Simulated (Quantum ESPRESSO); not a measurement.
# Carriers in MgS, part 4 of 7

Wanted: the gap, valleys, effective masses and constant-relaxation-time transport of MgS.

Quantum ESPRESSO 7.5; DFT LDA, scalar-relativistic, plane waves, GBRV ultrasoft pseudopotentials.

So far, gap on the ground-state mesh (eV): step 2 (a first look on a coarse mesh) 3.15; step 3 (relaxing cell and atoms, occupations fixed, SCF threshold …) 3.35. The relaxed cell has a = 3.984, c = 6.356 Å (conventional setting).

**5. Band mesh and path**

Transport needs the bands over the whole zone. They are solved at fixed density on 18×18×10 points, with empty bands.

The input, nscf.in:

```
 &control
  verbosity = 'high'
    calculation='nscf',
    prefix='x',
    outdir='./tmp',
    pseudo_dir='./pseudo',
 /
 &system
  nbnd = 26
    ibrav=0,
    nat=4,
    ntyp=2,
    ecutwfc=45.0,
    ecutrho=270.0,
    occupations='fixed',
 /
 &electrons
  diago_full_acc = .true.
  diago_thr_init = 1.0d-9
    conv_thr=1.0d-12,
    mixing_beta=0.7,
    electron_maxstep=100,
 /
ATOMIC_SPECIES
 Mg     24.3050  Mg.upf
 S      32.0600  S.upf
CELL_PARAMETERS angstrom
     3.984064570    0.000000000    0.000000000
    -1.992032285    3.450301127    0.000000000
     0.000000000    0.000000000    6.356290860
ATOMIC_POSITIONS crystal
 Mg     0.666666667   0.333333333   0.496539184
 Mg     0.333333333   0.666666667   0.996539184
 S      0.333333333   0.666666667   0.378459815
 S      0.666666667   0.333333333   0.878459816
K_POINTS automatic
 18 18 10 0 0 0
```

Command:

```console
> OMP_NUM_THREADS=1 mpirun -n 4 pw.x -nk 4 -in nscf.in > nscf.out
```

Log:

```text
[banner, memory and clock lines left out]
Program PWSCF v.7.5

     Atomic positions and unit cell read from directory:
     ./tmp/x.save/

     Message from routine setup:
     using ibrav=0 with symmetry is DISCOURAGED, use correct ibrav instead

     G-vector sticks info

     bravais-lattice index     =            0
     lattice parameter (alat)  =       7.5288  a.u.
     unit-cell volume          =     589.6356 (a.u.)^3
     number of atoms/cell      =            4
     number of atomic types    =            2
     number of electrons       =        32.00
     number of Kohn-Sham states=           26
     kinetic-energy cutoff     =      45.0000  Ry
     charge density cutoff     =     270.0000  Ry
     Exchange-correlation=  SLA  PZ   NOGX NOGC
                           (   1   1   0   0   0   0   0)

     celldm(1)=   7.528791  celldm(2)=   0.000000  celldm(3)=   0.000000
     celldm(4)=   0.000000  celldm(5)=   0.000000  celldm(6)=   0.000000

     crystal axes: (cart. coord. in units of alat)
               a(1) = (   1.000000   0.000000   0.000000 )
               a(2) = (  -0.500000   0.866025   0.000000 )
               a(3) = (   0.000000   0.000000   1.595429 )

     reciprocal axes: (cart. coord. in units 2 pi/alat)
               b(1) = (  1.000000  0.577350 -0.000000 )
               b(2) = (  0.000000  1.154701  0.000000 )
               b(3) = (  0.000000 -0.000000  0.626791 )

     PseudoPot. # 1 for Mg read from file:
     ./pseudo/Mg.upf
     Pseudo is Ultrasoft, Zval = 10.0
     Using radial grid of  821 points,  7 beta functions with:
                l(1) =   0
                l(2) =   0
                l(3) =   0
                l(4) =   1
                l(5) =   1
                l(6) =   2
                l(7) =   2
     Q(r) pseudized with  8 coefficients,  rinner =    1.200   1.200   1.200
                                                       1.200   1.200

     PseudoPot. # 2 for S  read from file:
     ./pseudo/S.upf
     Pseudo is Ultrasoft + core correction, Zval =  6.0
     Using radial grid of  907 points,  6 beta functions with:
                l(1) =   0
                l(2) =   0
                l(3) =   1
                l(4) =   1
                l(5) =   2
                l(6) =   2
     Q(r) pseudized with  8 coefficients,  rinner =    1.300   1.300   1.300
                                                       1.300   1.300

     atomic species   valence    mass     pseudopotential
     Mg               10.00    24.30500     Mg( 1.00)
     S                 6.00    32.06000     S ( 1.00)

     12 Sym. Ops. (no inversion) found ( 6 have fractional translation)

   Cartesian axes

     site n.     atom                  positions (alat units)
         1        Mg     tau(   1) = (   0.5000000   0.2886751   0.7921929  )
         2        Mg     tau(   2) = (  -0.0000000   0.5773503   1.5899072  )
         3        S      tau(   3) = (  -0.0000000   0.5773503   0.6038056  )
         4        S      tau(   4) = (   0.5000000   0.2886751   1.4015200  )

   Crystallographic axes

     site n.     atom                  positions (cryst. coord.)
         1        Mg     tau(   1) = (  0.6666667  0.3333333  0.4965392  )
         2        Mg     tau(   2) = (  0.3333333  0.6666667  0.9965392  )
         3        S      tau(   3) = (  0.3333333  0.6666667  0.3784598  )
         4        S      tau(   4) = (  0.6666667  0.3333333  0.8784598  )

     number of k points=   222
                       cart. coord. in units 2pi/alat
        k(    1) = (   0.0000000   0.0000000   0.0000000), wk =   0.0006173
        k(    2) = (   0.0000000   0.0000000   0.0626791), wk =   0.0012346
        k(    3) = (   0.0000000   0.0000000   0.1253582), wk =   0.0012346
        k(    4) = (   0.0000000   0.0000000   0.1880372), wk =   0.0012346
        k(    5) = (   0.0000000   0.0000000   0.2507163), wk =   0.0012346
        k(    6) = (   0.0000000   0.0000000  -0.3133954), wk =   0.0006173
        [...]

                       cryst. coord.
        k(    1) = (   0.0000000   0.0000000   0.0000000), wk =   0.0006173
        k(    2) = (   0.0000000   0.0000000   0.1000000), wk =   0.0012346
        k(    3) = (   0.0000000   0.0000000   0.2000000), wk =   0.0012346
        k(    4) = (   0.0000000   0.0000000   0.3000000), wk =   0.0012346
        k(    5) = (   0.0000000   0.0000000   0.4000000), wk =   0.0012346
        k(    6) = (   0.0000000   0.0000000  -0.5000000), wk =   0.0006173
        [...]

     Dense  grid:    44151 G-vectors     FFT dimensions: (  40,  40,  64)

     Smooth grid:    24045 G-vectors     FFT dimensions: (  36,  36,  54)

     Dynamical RAM for                 wfc:       1.19 MB

     Dynamical RAM for     wfc (w. buffer):       1.19 MB

     Dynamical RAM for           str. fact:       1.35 MB

     Dynamical RAM for           local pot:       0.00 MB

     Dynamical RAM for          nlocal pot:       3.39 MB

     Dynamical RAM for                qrad:       3.52 MB

     Dynamical RAM for          rho,v,vnew:       4.36 MB

     Dynamical RAM for           G-vectors:       2.71 MB

     Dynamical RAM for          h,s,v(r/c):       0.12 MB

     Dynamical RAM for          <psi|beta>:       0.03 MB

     Dynamical RAM for                 psi:       2.39 MB

     Dynamical RAM for                hpsi:       2.39 MB

     Dynamical RAM for                spsi:       2.39 MB

     Dynamical RAM for      wfcinit/wfcrot:       2.40 MB

     Dynamical RAM for           addusdens:      35.37 MB

     The potential is recalculated from file :
     ./tmp/x.save/charge-density

     Starting wfcs are   18 randomized atomic wfcs +    8 random wfcs

     Band Structure Calculation
     Davidson diagonalization with overlap

     Computing kpt #:     1  of    56 on this pool

     Computing kpt #:     2  of    56 on this pool

     Computing kpt #:     3  of    56 on this pool

     Computing kpt #:     4  of    56 on this pool

     Computing kpt #:     5  of    56 on this pool

     Computing kpt #:     6  of    56 on this pool

     Computing kpt #:     7  of    56 on this pool

     Computing kpt #:     8  of    56 on this pool

     Computing kpt #:     9  of    56 on this pool

     Computing kpt #:    10  of    56 on this pool

     Computing kpt #:    11  of    56 on this pool

     Computing kpt #:    12  of    56 on this pool

     Computing kpt #:    13  of    56 on this pool

     Computing kpt #:    14  of    56 on this pool

     Computing kpt #:    15  of    56 on this pool

     Computing kpt #:    16  of    56 on this pool

[...]
Computing kpt #:    49  of    56 on this pool

     Computing kpt #:    50  of    56 on this pool

     Computing kpt #:    51  of    56 on this pool

     Computing kpt #:    52  of    56 on this pool

     Computing kpt #:    53  of    56 on this pool

     Computing kpt #:    54  of    56 on this pool

     Computing kpt #:    55  of    56 on this pool

     Computing kpt #:    56  of    56 on this pool

     ethr =  1.00E-09,  avg # of iterations = 41.1

     End of band structure calculation

          k = 0.0000 0.0000 0.0000 (  2941 PWs)   bands (ev):

   -69.8542 -69.8540 -37.2977 -37.2942 -37.2929 -37.2929 -37.2922 -37.2922
    -8.2787  -7.4652  -0.1944   2.6467   2.6467   3.0877   3.0877   3.2325
     6.5810   7.7964  10.5917  10.5917  11.3455  11.6515  11.6515  12.3298
    12.4076  12.4076

          k = 0.0000 0.0000 0.0627 (  2971 PWs)   bands (ev):

   -69.8542 -69.8541 -37.2976 -37.2943 -37.2929 -37.2929 -37.2923 -37.2923
    -8.2618  -7.4891  -0.1309   2.6567   2.6567   3.0762   3.0762   3.0843
     6.7253   7.8238  10.5762  10.5762  11.2639  11.5726  11.5726  12.2057
    12.5215  12.5215

          k = 0.0000 0.0000 0.1254 (  2978 PWs)   bands (ev):

   -69.8542 -69.8541 -37.2974 -37.2946 -37.2928 -37.2928 -37.2923 -37.2923
    -8.2121  -7.5571   0.0548   2.6862   2.6862   2.7082   3.0428   3.0428
     7.0817   7.8998  10.5515  10.5515  11.0603  11.3775  11.3775  11.8835
    12.8383  12.8383

          k = 0.0000 0.0000 0.1880 (  2954 PWs)   bands (ev):

   -69.8541 -69.8541 -37.2970 -37.2950 -37.2927 -37.2927 -37.2924 -37.2924
    -8.1327  -7.6588   0.3503   2.2204   2.7326   2.7326   2.9916   2.9916
     7.5076   8.0029  10.5562  10.5562  10.8336  11.1406  11.1406  11.4658
    13.3091  13.3091

     [... levels at further points cut ...]
          k = 0.3333 0.5774-0.3134 (  3024 PWs)   bands (ev):

   -69.8540 -69.8540 -37.2964 -37.2964 -37.2940 -37.2940 -37.2939 -37.2939
    -7.3273  -7.3273   0.2747   0.2747   1.0991   1.0991   2.6867   2.6867
     8.8814   8.8814   9.4472   9.4472  11.6430  11.6430  12.4031  12.4031
    13.9309  13.9309

     highest occupied, lowest unoccupied level (ev):     3.2325    6.5810

     XML data file, pseudopotentials, collected wavefunctions
```

Elapsed: 72 s, on 4 MPI ranks of Arm Neoverse V1, shared host; peak memory 0.09 GiB.

This step gave:

| Property | Result |
| --- | --- |
| gap on the band mesh | 3.349 eV |

**6. Bands along a path**

Eigenvalues along a path through the zone show the dispersion between the points of the mesh.

A path through the symmetry points, for the eye.

bands.in, as its differences from nscf.in of step 5:

```diff
@@ -2,3 +2,3 @@
   verbosity = 'high'
-    calculation='nscf',
+    calculation='bands',
     prefix='x',
@@ -35,3 +35,12 @@
  S      0.666666667   0.333333333   0.878459816
-K_POINTS automatic
- 18 18 10 0 0 0
+K_POINTS crystal
+ 75
+   0.000000000  0.000000000  0.000000000 1
+   0.062500000  0.000000000  0.000000000 1
+   0.125000000  0.000000000  0.000000000 1
+   0.187500000  0.000000000  0.000000000 1
+   0.250000000  0.000000000  0.000000000 1
+   0.312500000  0.000000000  0.000000000 1
+   0.375000000  0.000000000  0.000000000 1
+   0.437500000  0.000000000  0.000000000 1
+      [... 67 more points cut here ...]
```

Command:

```console
> OMP_NUM_THREADS=1 mpirun -n 4 pw.x -nk 4 -in bands.in > bands.out
```

Log:

```text
[banner, memory and clock lines left out]
Program PWSCF v.7.5

     Atomic positions and unit cell read from directory:
     ./tmp/x.save/

     Message from routine setup:
     using ibrav=0 with symmetry is DISCOURAGED, use correct ibrav instead

     G-vector sticks info

     bravais-lattice index     =            0
     lattice parameter (alat)  =       7.5288  a.u.
     unit-cell volume          =     589.6356 (a.u.)^3
     number of atoms/cell      =            4
     number of atomic types    =            2
     number of electrons       =        32.00
     number of Kohn-Sham states=           26
     kinetic-energy cutoff     =      45.0000  Ry
     charge density cutoff     =     270.0000  Ry
     Exchange-correlation=  SLA  PZ   NOGX NOGC
                           (   1   1   0   0   0   0   0)

     celldm(1)=   7.528791  celldm(2)=   0.000000  celldm(3)=   0.000000
     celldm(4)=   0.000000  celldm(5)=   0.000000  celldm(6)=   0.000000

     crystal axes: (cart. coord. in units of alat)
               a(1) = (   1.000000   0.000000   0.000000 )
               a(2) = (  -0.500000   0.866025   0.000000 )
               a(3) = (   0.000000   0.000000   1.595429 )

     reciprocal axes: (cart. coord. in units 2 pi/alat)
               b(1) = (  1.000000  0.577350 -0.000000 )
               b(2) = (  0.000000  1.154701  0.000000 )
               b(3) = (  0.000000 -0.000000  0.626791 )

     PseudoPot. # 1 for Mg read from file:
     ./pseudo/Mg.upf
     Pseudo is Ultrasoft, Zval = 10.0
     Using radial grid of  821 points,  7 beta functions with:
                l(1) =   0
                l(2) =   0
                l(3) =   0
                l(4) =   1
                l(5) =   1
                l(6) =   2
                l(7) =   2
     Q(r) pseudized with  8 coefficients,  rinner =    1.200   1.200   1.200
                                                       1.200   1.200

     PseudoPot. # 2 for S  read from file:
     ./pseudo/S.upf
     Pseudo is Ultrasoft + core correction, Zval =  6.0
     Using radial grid of  907 points,  6 beta functions with:
                l(1) =   0
                l(2) =   0
                l(3) =   1
                l(4) =   1
                l(5) =   2
                l(6) =   2
     Q(r) pseudized with  8 coefficients,  rinner =    1.300   1.300   1.300
                                                       1.300   1.300

     atomic species   valence    mass     pseudopotential
     Mg               10.00    24.30500     Mg( 1.00)
     S                 6.00    32.06000     S ( 1.00)

     12 Sym. Ops. (no inversion) found ( 6 have fractional translation)

   Cartesian axes

     site n.     atom                  positions (alat units)
         1        Mg     tau(   1) = (   0.5000000   0.2886751   0.7921929  )
         2        Mg     tau(   2) = (  -0.0000000   0.5773503   1.5899072  )
         3        S      tau(   3) = (  -0.0000000   0.5773503   0.6038056  )
         4        S      tau(   4) = (   0.5000000   0.2886751   1.4015200  )

   Crystallographic axes

     site n.     atom                  positions (cryst. coord.)
         1        Mg     tau(   1) = (  0.6666667  0.3333333  0.4965392  )
         2        Mg     tau(   2) = (  0.3333333  0.6666667  0.9965392  )
         3        S      tau(   3) = (  0.3333333  0.6666667  0.3784598  )
         4        S      tau(   4) = (  0.6666667  0.3333333  0.8784598  )

     number of k points=    75
                       cart. coord. in units 2pi/alat
        k(    1) = (   0.0000000   0.0000000   0.0000000), wk =   0.0266667
        k(    2) = (   0.0625000   0.0360844   0.0000000), wk =   0.0266667
        k(    3) = (   0.1250000   0.0721688   0.0000000), wk =   0.0266667
        k(    4) = (   0.1875000   0.1082532   0.0000000), wk =   0.0266667
        k(    5) = (   0.2500000   0.1443376   0.0000000), wk =   0.0266667
        k(    6) = (   0.3125000   0.1804220   0.0000000), wk =   0.0266667
        [...]

                       cryst. coord.
        k(    1) = (   0.0000000   0.0000000   0.0000000), wk =   0.0266667
        k(    2) = (   0.0625000   0.0000000   0.0000000), wk =   0.0266667
        k(    3) = (   0.1250000   0.0000000   0.0000000), wk =   0.0266667
        k(    4) = (   0.1875000   0.0000000   0.0000000), wk =   0.0266667
        k(    5) = (   0.2500000   0.0000000   0.0000000), wk =   0.0266667
        k(    6) = (   0.3125000   0.0000000   0.0000000), wk =   0.0266667
        [...]

     Dense  grid:    44151 G-vectors     FFT dimensions: (  40,  40,  64)

     Smooth grid:    24045 G-vectors     FFT dimensions: (  36,  36,  54)

     Dynamical RAM for                 wfc:       1.19 MB

     Dynamical RAM for     wfc (w. buffer):       1.19 MB

     Dynamical RAM for           str. fact:       1.35 MB

     Dynamical RAM for           local pot:       0.00 MB

     Dynamical RAM for          nlocal pot:       3.39 MB

     Dynamical RAM for                qrad:       3.52 MB

     Dynamical RAM for          rho,v,vnew:       4.36 MB

     Dynamical RAM for           G-vectors:       2.71 MB

     Dynamical RAM for          h,s,v(r/c):       0.12 MB

     Dynamical RAM for          <psi|beta>:       0.03 MB

     Dynamical RAM for                 psi:       2.39 MB

     Dynamical RAM for                hpsi:       2.39 MB

     Dynamical RAM for                spsi:       2.39 MB

     Dynamical RAM for      wfcinit/wfcrot:       2.40 MB

     Dynamical RAM for           addusdens:      35.37 MB

     The potential is recalculated from file :
     ./tmp/x.save/charge-density

     Starting wfcs are   18 randomized atomic wfcs +    8 random wfcs

     Band Structure Calculation
     Davidson diagonalization with overlap

     Computing kpt #:     1  of    19 on this pool

     Computing kpt #:     2  of    19 on this pool

     Computing kpt #:     3  of    19 on this pool

     Computing kpt #:     4  of    19 on this pool

     Computing kpt #:     5  of    19 on this pool

     Computing kpt #:     6  of    19 on this pool

     Computing kpt #:     7  of    19 on this pool

     Computing kpt #:     8  of    19 on this pool

     Computing kpt #:     9  of    19 on this pool

     Computing kpt #:    10  of    19 on this pool

     Computing kpt #:    11  of    19 on this pool

     Computing kpt #:    12  of    19 on this pool

     Computing kpt #:    13  of    19 on this pool

     Computing kpt #:    14  of    19 on this pool

     Computing kpt #:    15  of    19 on this pool

     Computing kpt #:    16  of    19 on this pool

     Computing kpt #:    17  of    19 on this pool

     Computing kpt #:    18  of    19 on this pool

     Computing kpt #:    19  of    19 on this pool

     ethr =  1.00E-09,  avg # of iterations = 46.6

     End of band structure calculation

          k = 0.0000 0.0000 0.0000 (  2941 PWs)   bands (ev):

   -69.8542 -69.8540 -37.2977 -37.2942 -37.2929 -37.2929 -37.2922 -37.2922
    -8.2787  -7.4652  -0.1944   2.6467   2.6467   3.0877   3.0877   3.2325
     6.5810   7.7964  10.5917  10.5917  11.3455  11.6515  11.6515  12.3298
    12.4076  12.4076

          k = 0.0625 0.0361 0.0000 (  2964 PWs)   bands (ev):

   -69.8542 -69.8540 -37.2977 -37.2943 -37.2930 -37.2929 -37.2923 -37.2923
    -8.2572  -7.4542  -0.1621   2.5071   2.6093   2.9297   3.0797   3.2168
     6.7646   7.9524  10.4382  10.6840  11.4175  11.4960  11.7437  12.0502
    12.2894  12.3093

          k = 0.1250 0.0722 0.0000 (  2980 PWs)   bands (ev):

   -69.8542 -69.8540 -37.2976 -37.2943 -37.2932 -37.2930 -37.2926 -37.2923
    -8.1944  -7.4232  -0.0664   2.1407   2.5109   2.5512   3.0518   3.1665
     7.2111   8.3284  10.1429  10.9416  10.9802  11.5463  11.6550  11.8983
    12.1640  12.2062

          k = 0.1875 0.1083 0.0000 (  2988 PWs)   bands (ev):

   -69.8541 -69.8540 -37.2974 -37.2944 -37.2936 -37.2931 -37.2930 -37.2924
    -8.0954  -7.3780   0.0881   1.6585   2.0951   2.3793   3.0016   3.0768
     7.7336   8.6309  10.0509  10.3142  11.2118  11.2124  11.8331  11.8582
    12.2321  12.5676

     [... levels at further points cut ...]
          k = 0.3333 0.5774 0.0000 (  2994 PWs)   bands (ev):

   -69.8540 -69.8540 -37.2958 -37.2958 -37.2944 -37.2944 -37.2944 -37.2935
    -7.3357  -7.3357   0.5875   0.8223   0.8223   1.7917   1.7948   1.7948
     7.8094  10.1154  10.5357  10.5357  11.1473  11.1473  12.5771  13.5171
    13.5171  14.6151

     XML data file, pseudopotentials, collected wavefunctions
```

Run time: 27 s. Hardware: 4 MPI ranks; peak memory 0.09 GiB; 1.8 min of CPU time.

The electronic bands at the labelled points (eV, zero at the Fermi or highest occupied level of the dense run; v1 is the highest filled band, c1 the lowest empty one):

```
    point     v4     v3     v2     v1    c1    c2    c3    c4
        Γ  -0.59  -0.14  -0.14   0.00  3.35  4.56  7.36  7.36
  halfway  -1.59  -0.99  -0.30  -0.29  4.90  5.37  6.45  7.17
        M  -2.00  -1.30  -1.01  -0.48  4.51  5.02  5.70  7.34
  halfway  -1.91  -1.75  -1.09  -0.96  4.86  5.50  6.37  7.44
        K  -2.41  -1.44  -1.44  -1.44  4.58  6.88  7.30  7.30
  halfway  -2.05  -1.11  -0.57  -0.39  5.47  6.03  6.20  6.35
        Γ  -0.59  -0.14  -0.14   0.00  3.35  4.56  7.36  7.36
  halfway  -0.53  -0.53  -0.21  -0.21  4.06  4.72  7.32  7.32
        A  -0.37  -0.37  -0.37  -0.37  4.84  4.84  7.50  7.50
  halfway  -0.96  -0.96  -0.67  -0.67  5.21  5.21  6.70  6.70
        L  -0.93  -0.93  -0.85  -0.85  4.45  4.45  6.15  6.15
  halfway  -1.60  -1.60  -0.62  -0.62  5.01  5.01  6.53  6.53
        H  -2.13  -2.13  -0.55  -0.55  5.65  5.65  6.21  6.21
  halfway  -1.09  -1.09  -0.76  -0.76  5.43  5.43  6.82  6.82
        A  -0.37  -0.37  -0.37  -0.37  4.84  4.84  7.50  7.50
jump to L  -0.93  -0.93  -0.85  -0.85  4.45  4.45  6.15  6.15
  halfway  -1.55  -1.20  -0.74  -0.62  4.31  4.67  6.56  6.65
        M  -2.00  -1.30  -1.01  -0.48  4.51  5.02  5.70  7.34
jump to H  -2.13  -2.13  -0.55  -0.55  5.65  5.65  6.21  6.21
  halfway  -2.51  -1.67  -0.94  -0.94  5.10  6.30  6.30  6.82
        K  -2.41  -1.44  -1.44  -1.44  4.58  6.88  7.30  7.30
```

The path shows a direct gap of 3.35 eV (valence top at Γ, conduction bottom at Γ).

(Part 4 of 7 ends here.)

[Launcher and loader lines and one remark on files are left out of these logs.]

[Logs are printed without paths, hosts, clocks, repeated set-up lines and the standing remarks that a program may print on its own settings, such as how far it seeks lower states.]

[Hosts, paths, dates, database ids (printed as entryN), source tags and the programs' standing remarks are cut or masked in the printed files.]
